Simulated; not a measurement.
## What other settings do to the phonons of CdO (Monteponite, Fm-3m)

Aim: a phonon run on CdO (Monteponite, Fm-3m) at the usual settings, then tests of other inputs against it.

Program: an electronic-structure code. Level of theory: DFT PBE+D3(BJ), scalar-relativistic, plane waves, PAW. Results are calculated unless marked as measured.

### 1. The starting structure

Symmetry: Fm-3m, No. 225, cubic system. The conventional cell has a = 4.726 Å, b = 4.726 Å, c = 4.726 Å, α = 90.00°, β = 90.00°, γ = 90.00°. Nearest to Cd lie 6 O at 2.36 Å. Nearest to O lie 6 Cd at 2.36 Å. Farther neighbours and most contacts between anions are not listed.

### 2. Zone-centre response

The cell comes from relaxations at this level that are not shown. The zone centre comes first: it holds the modes that light can see, as far as symmetry allows. No field response is asked, since the mesh shows no gap.

File input.yaml:

```yaml
crystal:
  lattice:
    - [0.0, 2.3631629372, 2.3631629372]
    - [2.3631629372, 0.0, 2.3631629372]
    - [2.3631629372, 2.3631629372, 0.0]
  atoms:
    - { symbol: Cd, position: [0.0, 0.0, 0.0] }
    - { symbol: O, position: [0.5, 0.5, 0.5] }
kpoints:
  mp_grid: { grid: [16, 16, 16] }
hamiltonian:
  xc: pbe
  dispersion: d3bj
scf:
  occupations: { method: methfessel_paxton, width: 0.15 }
output:
  eigenvalues: true
phonons:
  method: dfpt
```

Command:

```sh
dft run input.yaml --threads 4 --pin off --max-ram 7168MiB --backend cpu --events-out ev --progress --plain --runs-dir out
```

Numbers of over 12 decimals in the logs are rounded to 6 here.

Output:

```text
Engine: dft, aarch64-unknown-linux-gnu
Pseudopotentials: kind: paw
Pseudopotential: Cd, paw, valence charge 20, recommended cutoff 420 eV (normal), Cd.paw
Pseudopotential: O, paw, valence charge 6, recommended cutoff 420 eV (normal), O.paw
Functional definition: PBE
  parameter kappa = 0.804
  parameter beta = 0.066725
  exchange = pbe_x(kappa = kappa, mu = beta*pi^2/3)
  correlation = pbe_c(beta = beta)
Crystal: 2 atoms, lattice volume = 26.394 Å³
Basis set: ecut = 420 eV, 531 PW (Γ), exchange–correlation on 48×48×48 points (8 copies of the dense FFT grid, shifted against one another)
Bands: 17, of which v1, the nominal top of the filled ones, is band 13 counted from 1 (12 counted from 0)
Symmetry: 48 space group operations
k-points: 349 of 4096 (irreducible under 8 space group operations, time reversal used)
Non-local potential: Cd, projectors of the file, l = 0: 3, l = 1: 2, l = 2: 2, l = 3: 1
Non-local potential: O, projectors of the file, l = 0: 2, l = 1: 2, l = 2: 1
PAW form: soft (Blöchl's): semilocal exchange-correlation on the pseudo side does not see the compensation charge
PAW one-centre angular grid: Cd, 590 points (default); XC on 64 Gauss nodes
PAW one-centre angular grid: O, 110 points (default); XC on 64 Gauss nodes
Initial density: superposition of atomic densities (neutral atoms: chi_scale 0, normalization atom), corrected by the library's trained network
Initial wavefunctions: pseudopotential atomic-orbital guess
Functional: x = pbe(κ = 0.804, μ = 0.219515), c = pbe(β = 0.066725)
SCF iter   1: F=—  HF=-8822.009626 eV  |F-HF|=—  |Δ(HF+E_count)|=         —  Δρ=1.05e-3  dr2=1.58e-4  ethr=1.77e-3  ⟨swp⟩=4.4  Hψ=25161  notcnv=0
preconditioner: auto → none  [insulator: Δε(μ)=0.097 eV  Ē_g=15.312 eV  σ=0.150 eV  W_gap=0.51  n_scr=14 (ndim 8)  ℏωp=30.7 eV  f_vac=0.002  D(μ)=0.23/eV (n_scr^D=0)  ε∞_Penn≈5.0]
SCF iter   2: F=—  HF=-8822.010014 eV  |F-HF|=—  |Δ(HF+E_count)|=   3.87e-4  S|Δr|=    0.00e0  Δρ=3.40e-4  dr2=7.09e-6  ethr=6.08e-7  ⟨swp⟩=2.7  Hψ=12992  notcnv=0
SCF iter   3: F=—  HF=-8822.010052 eV  |F-HF|=—  |Δ(HF+E_count)|=   3.88e-5  S|Δr|=    0.00e0  Δρ=1.54e-4  dr2=1.48e-6  ethr=2.73e-8  ⟨swp⟩=2.1  Hψ=9263  notcnv=0
SCF iter   4: F=—  HF=-8822.010055 eV  |F-HF|=—  |Δ(HF+E_count)|=   2.99e-6  S|Δr|=    0.00e0  Δρ=1.15e-5  dr2=1.79e-8  ethr=5.69e-9  ⟨swp⟩=2.0  Hψ=9076  notcnv=0
SCF iter   5: F=—  HF=-8822.010055 eV  |F-HF|=—  |Δ(HF+E_count)|=   2.29e-8  S|Δr|=    0.00e0  Δρ=2.21e-6  dr2=5.56e-10  ethr=6.89e-11  ⟨swp⟩=2.1  Hψ=8904  notcnv=0
SCF iter   6: F=—  HF=-8822.010055 eV  |F-HF|=—  |Δ(HF+E_count)|=  8.44e-10  S|Δr|=    0.00e0  Δρ=4.17e-7  dr2=4.39e-11  ethr=2.14e-12  ⟨swp⟩=2.0  Hψ=9066  notcnv=0
SCF iter   7: F=-8822.010055 eV  HF=-8822.010055 eV  |F-HF|=0.00e0  |Δ(HF+E_count)|=  1.82e-12  S|Δr|=    0.00e0  Δρ=2.08e-8  dr2=6.85e-14  ethr=1.00e-12  ⟨swp⟩=5.0  Hψ=20519  notcnv=0
SCF 1 converged in 7 iterations: F = -8822.010055 eV  dr2 = 6.85e-14
  greatest PAW one-centre occupation: 1.000 electrons in one spin orbital (limit 2), on the Cd atom at site 0 (counted from 0), in its partial waves of l = 1
DFPT response loops at Γ: preconditioner auto → Kerker (q_TF=auto, 2.721 Å⁻¹) (partly filled bands, converged f_vac=0.002); β = 1.00, the filter's whole step (`scf.mixing.beta` (0.50) is not read by the response loops under this deck's `scf.mixing.preconditioner`; to damp them name `kerker` or `kerker_dos`, under which they read `scf.mixing.beta`, and type it under 1.00, their step now; both keys bind the ground state too); Broyden in place of MSR1
SCF converged after 7 iterations
Stability not checked: this state was not tested for a lower state beside it, because cold or Methfessel-Paxton smearing, or corrected tetrahedra, fill the levels in a way that the test cannot read (fill_not_monotonic; see scf.lower_state_search)
Free energy (F): -8822.010055 eV
Harris-Foulkes:  -8822.010055 eV  (|F-HF|=0.00e0)
Internal energy: -8822.011839 eV  (E = F + TS)
E sigma→0 (E₀):  -8822.010501 eV
Entropy (-TS):   0.001784 eV (0.892 meV/atom)
Fermi energy:    12.381753 eV
--- Per-component energies (eV) ---
  E_band       = -359.935681
  E_kinetic    = 679.521977
  E_local      = -3066.792734  (includes V_loc(G=0)·N_el)
  E_nonlocal   = 83.817821
  E_hartree    = 1418.812952
  E_xc         = -250.161945
  E_vxc        = -315.360921  (∫ρ·V_xc dr)
  E_paw        = -4243.059515  (= ΣΔE_a)
  E_vpaw       = -578.750096  (= ΣTr[D̂ρ^β])
  E_aug_tail   = 0.002352  (compensation charges beyond the density's cutoff)
  E_ewald      = -3443.574814
  E_disp       = -0.577934  (pairwise vdW)
  E_smearing   = 0.001784  (= −TS)
  E_closure    = 0.000000  (closes the sum)
  Σ components = -8822.010055   (vs F -8822.010055, Δ=0.00e0)
--- Band table (eV; the first three rows and the last of 349) ---
  k-point 0: bands = [... 9 lower, 5.9732, 11.0561, 11.0561, 11.0561, 11.9080, 26.8579, 29.2682, 29.2682]
  k-point 1: bands = [... 9 lower, 5.9448, 10.5774, 11.1094, 11.1094, 12.4435, 26.4263, 28.6771, 28.8633]
  k-point 2: bands = [... 9 lower, 5.8901, 9.9186, 11.2583, 11.2583, 13.2759, 25.2490, 28.0105, 28.0105]
  k-point 348: bands = [... 9 lower, 6.5329, 9.4433, 9.4433, 10.5185, 18.2678, 21.2019, 21.2019, 22.9900]
--- Phonons (Γ-DFPT): 2 representative perturbations + reference, on 349 of 4096 k-points (Σ response iterations 8) ---
  k mesh reduced under 8 symmetry operations, with k and −k counted as one. Each operation leaves every solved perturbation unchanged. A smaller set is not used because it would not reduce the number of displacements times k-points to solve
  ASR residual: 6.164e-6 → 0.000e0 eV/Å²; symmetrization residual: 5.224e-7 eV/Å²
  pairwise dispersion correction: d3bj (s6 = 1.0, s8 = 0.7875, a1 = 0.4289, a2_bohr = 4.4407), with the weights of each atom's references fixed at the reference crystal's, and the forces and stress that the weights' published response gives there kept as a pressure on the atom's counted neighbours (hamiltonian.dispersion)
  ASR residual per site (eV/Å²): 5.33e-6 6.16e-6
  Γ frequencies (cm⁻¹): 0.00 0.00 0.00 248.51 248.51 248.51
  non-analytic LO–TO correction: not included (Born effective charges unavailable; polar crystals: no LO–TO splitting at Γ)
```

Run time: 20 s. Hardware: 4 threads of Arm Neoverse N1, shared host; peak memory 0.67 GiB.

The column dr2 measures how far the density is from self-consistency, as an energy; F and HF (Harris–Foulkes) agree once it is small.

Numbers from this step:

```
volume per atom                                         : 13.20 Å³
gap on the k-mesh                                       : 0 eV
sum-rule residual before enforcement                    : 6.16e-6 eV/Å²
point group                                             : m-3m
highest optical mode at the zone centre (no LO-TO term) : 248.5 cm⁻¹
lowest optical zone-centre mode                         : 248.5 cm⁻¹
```

Patterns of degenerate modes are one choice out of their space. Modes at Γ, with each element's share of the kinetic energy:

```
mode  frequency (cm⁻¹)  symmetry  Cd %  O %
   1               0.0  acoustic    88   12
   2               0.0  acoustic    88   12
   3               0.0  acoustic    88   12
   4             248.5       T1u    12   88
   5             248.5       T1u    12   88
   6             248.5       T1u    12   88
```

Displacements in mode 6 (248.5 cm⁻¹), the largest set to 1:
```
Cd1  0.00  0.00 -0.14
O2   0.00  0.01  1.00
```

Before it was imposed, the acoustic sum rule was missed by 6.2e-6 eV/Å². Small misses are needed for a sound result but don't prove that mesh and cutoff are converged. The lowest optical mode is real, 249 cm⁻¹.

### 3. Response at finite wavevector

Stability and thermal properties need the whole zone. Linear response on a 4×4×4 q mesh gives force constants as far as a supercell of that size would.

input.yaml: that of step 2 with these lines changed.

```diff
@@ -19 +19,8 @@
   method: dfpt
+  qmesh: [4, 4, 4]
+  temperatures: { t_max: 1000, t_step: 50 }
+  qpath:
+    path:
+      - [[0.0, 0.0, 0.0], [0.5, 0.0, 0.5], [0.625, 0.25, 0.625]]
+      - [[0.375, 0.375, 0.75], [0.0, 0.0, 0.0], [0.5, 0.5, 0.5], [0.5, 0.25, 0.75], [0.5, 0.0, 0.5]]
+    npoints: 10
```

Output:

```text
[...]
Crystal: 2 atoms, lattice volume = 26.394 Å³
Basis set: ecut = 420 eV, 531 PW (Γ), exchange–correlation on 48×48×48 points (8 copies of the dense FFT grid, shifted against one another)
Bands: 17, of which v1, the nominal top of the filled ones, is band 13 counted from 1 (12 counted from 0)
Symmetry: 48 space group operations
k-points: 145 of 4096
[...]
SCF iter   1: F=—  HF=-8822.009622 eV  |F-HF|=—  |Δ(HF+E_count)|=         —  Δρ=1.05e-3  dr2=1.58e-4  ethr=1.77e-3  ⟨swp⟩=4.4  Hψ=10446  notcnv=0
[...]
SCF iter   7: F=-8822.010055 eV  HF=-8822.010055 eV  |F-HF|=1.82e-12  |Δ(HF+E_count)|=  3.64e-12  S|Δr|=    0.00e0  Δρ=2.07e-8  dr2=6.78e-14  ethr=1.00e-12  ⟨swp⟩=5.0  Hψ=8543  notcnv=0
SCF 1 converged in 7 iterations: F = -8822.010055 eV  dr2 = 6.78e-14
[...]
iter 1 solved again at ethr=8.15e-9 eV; its pass at ethr=3.10e-3 eV (dr2=2.12e-6 eV) is discarded
SCF iter   1: F=—  HF=-8822.010056 eV  |F-HF|=—  |Δ(HF+E_count)|=         —  Δρ=8.34e-8  dr2=1.32e-12  ethr=8.15e-9  ⟨swp⟩=3.2  Hψ=17249  notcnv=0
eigensolver tolerance schedule: the retry pair's looser diagonalisation over-reported the residual by 1605214.77 of it (diagonalisation noise at an unbounded share of the residual, at the tolerance the schedule requests for it); recorded, not acted on — ethr = c·dr2/N_el stays at c = 1.0e-1
[...]
SCF iter   2: F=-8822.010055 eV  HF=-8822.010055 eV  |F-HF|=1.82e-12  |Δ(HF+E_count)|=   1.83e-9  S|Δr|=    0.00e0  Δρ=4.76e-8  dr2=3.97e-13  ethr=1.00e-12  ⟨swp⟩=5.2  Hψ=9417  notcnv=0
SCF 2 converged in 2 iterations: F = -8822.010055 eV  dr2 = 3.97e-13
phonons: the bands overlap, so this run is a metal and interpolates without the dipole-dipole term. If the crystal is really an insulator or semiconductor, its LO-TO splitting is missing
NSCF: frozen V_eff on 145 k-points
[...]
DFPT response loops at q = (0, 0, 0) (fractional): preconditioner auto → Kerker (q_TF=auto, 2.721 Å⁻¹) (partly filled bands, converged f_vac=0.002); β = 1.00, the filter's whole step (`scf.mixing.beta` (0.50) is not read by the response loops under this deck's `scf.mixing.preconditioner`; to damp them name `kerker` or `kerker_dos`, under which they read `scf.mixing.beta`, and type it under 1.00, their step now; both keys bind the ground state too); Broyden in place of MSR1
[...]
SCF converged after 7 iterations
[...]
Free energy (F): -8822.010055 eV
[...]
Internal energy: -8822.011839 eV  (E = F + TS)
E sigma→0 (E₀):  -8822.010501 eV
Entropy (-TS):   0.001784 eV (0.892 meV/atom)
Fermi energy:    12.381753 eV
[...]
--- Band table (eV; the first three rows and the last of 145) ---
  k-point 0: bands = [... 9 lower, 5.9732, 11.0561, 11.0561, 11.0561, 11.9080, 26.8579, 29.2682, 29.2682]
  k-point 1: bands = [... 9 lower, 5.9448, 10.5774, 11.1094, 11.1094, 12.4435, 26.4263, 28.6771, 28.8633]
  k-point 2: bands = [... 9 lower, 5.8901, 9.9186, 11.2583, 11.2583, 13.2759, 25.2490, 28.0105, 28.0105]
  k-point 144: bands = [... 9 lower, 6.5329, 9.4433, 9.4433, 10.5185, 18.2678, 21.2019, 21.2019, 22.9900]
--- Phonons (Γ-DFPT): 2 representative perturbations + reference (Σ response iterations 8) ---
  ASR residual: 5.998e-6 → 0.000e0 eV/Å²; symmetrization residual: 6.321e-7 eV/Å²
[...]
ASR residual per site (eV/Å²): 5.12e-6 6.00e-6
  Γ frequencies (cm⁻¹): 0.00 0.00 0.00 248.51 248.51 248.51
--- Phonons (arbitrary-q DFPT): 8 irreducible q on the 4×4×4 mesh ---
  q = [0.0000, 0.0000, 0.0000] (star 1, of the zone-centre solve; hermiticity 3.97e-7, symmetrization 3.51e-12): -0.00 -0.00 0.00 248.51 248.51 248.51
  q = [0.0000, 0.0000, 0.2500] (star 8, 2 solved perturbations on 2176 of 4096 k-point pairs; hermiticity 2.17e-7, symmetrization 9.89e-13): 68.99 68.99 139.05 231.47 231.47 439.58
[...]
q = [0.0000, 0.2500, 0.2500] (star 6, 4 solved perturbations in 3616 linear systems a pass and spin channel, the states on 1160 of 4096 k-point pairs; hermiticity 4.10e-7, symmetrization 2.75e-13): 69.75 69.75 142.58 282.30 282.30 381.92
[...]
sum rule: each row above includes the acoustic sum rule's correction from the zone centre's row sums; it moved no ω² by more than (0.32 cm⁻¹)²
  mesh force constants: q→R imaginary residual 3.38e-18; ASR residual 5.998e-6 → 0.000e0 eV/Å²; symmetrization residual 7.105e-15 eV/Å²
  interpolated dispersion: 62 rows × 6 modes
  density of states and harmonic sums: on the 24×24×24 q-mesh, interpolated from the force constants of a 4×4×4 supercell (no non-analytic term)
  largest difference from the sums on the solved wave vectors: F 1.13e-2 eV, S 1.54e-5 and C_V 4.02e-6 eV/K
  zero-point energy: 0.080371 eV/cell   skipped modes (ω ≤ 0): 3   left out of the sums: 3.62e-5 of the cell's modes: C_V's classical limit lies that fraction below 3 k_B per atom; for a crystal, a wire or a layer, F and S can be off by more, and a phonons.interpolated_qmesh denser along its periods is the remedy for the sampling
```

It took 15 min on 4 threads; peak memory 4.1 GiB; 46 min of CPU time.

This step gave:

* sum-rule residual before enforcement: 6.00e-6 eV/Å²
* lowest frequency on the path: 0 cm⁻¹
* highest frequency on the path or at a solved wavevector: 453.8 cm⁻¹
* mean frequency: 216.1 cm⁻¹
* Debye temperature (second moment): 453 K
* logarithmic mean frequency: 185.5 cm⁻¹
* lowest mode on the q mesh (acoustic modes at Γ apart): 68.99 cm⁻¹
* zero-point energy per atom: 40.19 meV
* heat capacity at 300 K: 22.42 J/(mol atoms K)
* vibrational entropy at 300 K: 29.20 J/(mol atoms K)

Frequencies (cm⁻¹) solved at each irreducible wavevector; negative means imaginary. Frequencies by wavevector, by row:

```csv
q in reciprocal lattice units,star,mode 1,mode 2,mode 3,mode 4,mode 5,mode 6
0 0 0,1,0,0,0,248.5,248.5,248.5
0 0 0.25,8,69,69,139.1,231.5,231.5,439.6
0 0 -0.5,4,104,104,198.2,198.2,201.9,429.3
0 0.25 0.25,6,69.8,69.8,142.6,282.3,282.3,381.9
0 0.25 -0.5,24,95.4,117.8,164.5,267.1,300.4,398.6
0 0.25 -0.25,12,103.4,104.6,169.9,203.2,319.3,405.7
0 -0.5 -0.5,3,92.6,92.6,147.2,309.7,309.7,378.2
0.25 -0.5 -0.25,6,125.7,125.7,133.3,319.4,348.1,348.1
```

Symmetry leaves 8 wavevectors to solve. The lowest mode among them, the acoustic zeros apart, lies at q = (0, 0, 0.25) and is real, 69.0 cm⁻¹.

### 4. Test: a smaller cell

The change under test: a smaller cell. A smaller cell should stiffen most modes. Against the base run the input also has a 2×2×2 q mesh and a cap on SCF iterations.

input.yaml: that of step 3 with these lines changed.

```diff
@@ -2,5 +2,5 @@
   lattice:
-    - [0.0, 2.3631629372, 2.3631629372]
-    - [2.3631629372, 0.0, 2.3631629372]
-    - [2.3631629372, 2.3631629372, 0.0]
+    - [0.0, 2.2450047904, 2.2450047904]
+    - [2.2450047904, 0.0, 2.2450047904]
+    - [2.2450047904, 2.2450047904, 0.0]
   atoms:
@@ -15,2 +15,3 @@
   occupations: { method: methfessel_paxton, width: 0.15 }
+  max_iter: 100
 output:
@@ -19,3 +20,3 @@
   method: dfpt
-  qmesh: [4, 4, 4]
+  qmesh: [2, 2, 2]
   temperatures: { t_max: 1000, t_step: 50 }
```

Output:

```text
[...]
Crystal: 2 atoms, lattice volume = 22.630 Å³
Basis set: ecut = 420 eV, 459 PW (Γ), exchange–correlation on 48×48×48 points (8 copies of the dense FFT grid, shifted against one another)
Bands: 17, of which v1, the nominal top of the filled ones, is band 13 counted from 1 (12 counted from 0)
Symmetry: 48 space group operations
k-points: 145 of 4096
[...]
SCF iter   1: F=—  HF=-8821.706243 eV  |F-HF|=—  |Δ(HF+E_count)|=         —  Δρ=2.33e-3  dr2=8.47e-4  ethr=1.77e-3  ⟨swp⟩=4.4  Hψ=10344  notcnv=0
[...]
SCF iter   7: F=-8821.706335 eV  HF=-8821.706335 eV  |F-HF|=1.82e-12  |Δ(HF+E_count)|=  1.04e-10  S|Δr|=    0.00e0  Δρ=6.44e-8  dr2=4.01e-13  ethr=1.00e-12  ⟨swp⟩=5.0  Hψ=9790  notcnv=0
SCF 1 converged in 7 iterations: F = -8821.706335 eV  dr2 = 4.01e-13
[...]
SCF iter   2: F=-8821.706335 eV  HF=-8821.706335 eV  |F-HF|=1.82e-12  |Δ(HF+E_count)|=  1.02e-10  S|Δr|=    0.00e0  Δρ=6.22e-8  dr2=4.26e-13  ethr=1.00e-12  ⟨swp⟩=5.2  Hψ=9320  notcnv=0
SCF 2 converged in 2 iterations: F = -8821.706335 eV  dr2 = 4.26e-13
[...]
SCF converged after 7 iterations
[...]
Free energy (F): -8821.706335 eV
[...]
Internal energy: -8821.707519 eV  (E = F + TS)
E sigma→0 (E₀):  -8821.706631 eV
Entropy (-TS):   0.001184 eV (0.592 meV/atom)
Fermi energy:    15.725135 eV
[...]
--- Band table (eV; the first three rows and the last of 145) ---
  k-point 0: bands = [... 9 lower, 9.0240, 13.7045, 13.7045, 13.7045, 15.5608, 30.1709, 33.6771, 33.6771]
  k-point 1: bands = [... 9 lower, 8.9733, 13.3234, 13.7936, 13.7936, 16.0082, 29.8908, 33.2242, 33.4082]
  k-point 2: bands = [... 9 lower, 8.8851, 12.6650, 14.0361, 14.0361, 16.8704, 29.0020, 32.6312, 32.6312]
  k-point 144: bands = [... 9 lower, 9.9340, 12.0215, 12.0215, 13.5265, 22.5621, 25.0807, 25.0807, 27.3981]
[...]
ASR residual: 4.645e-5 → 0.000e0 eV/Å²; symmetrization residual: 4.855e-7 eV/Å²
[...]
ASR residual per site (eV/Å²): 5.20e-6 4.65e-5
  Γ frequencies (cm⁻¹): 0.00 0.00 0.00 373.89 373.89 373.89
--- Phonons (arbitrary-q DFPT): 3 irreducible q on the 2×2×2 mesh ---
[...]
interpolated dispersion: 62 rows × 6 modes
[...]
```

Elapsed: 1.7 min, on 4 threads; peak memory 1.3 GiB.

The run finished. A setting was moved off its sound value on purpose, so it serves as a test and not as the result.

The fault put into the input: a cell 5 % too short on each side.

(Part 1 of 2 ends here.)

[Logs are printed without paths, hosts, clocks, repeated set-up lines and the standing remarks that a program may print on its own settings, such as how far it seeks lower states.]

[Hosts, paths, dates, database ids (printed as entryN), source tags and the programs' standing remarks are cut or masked in the printed files.]
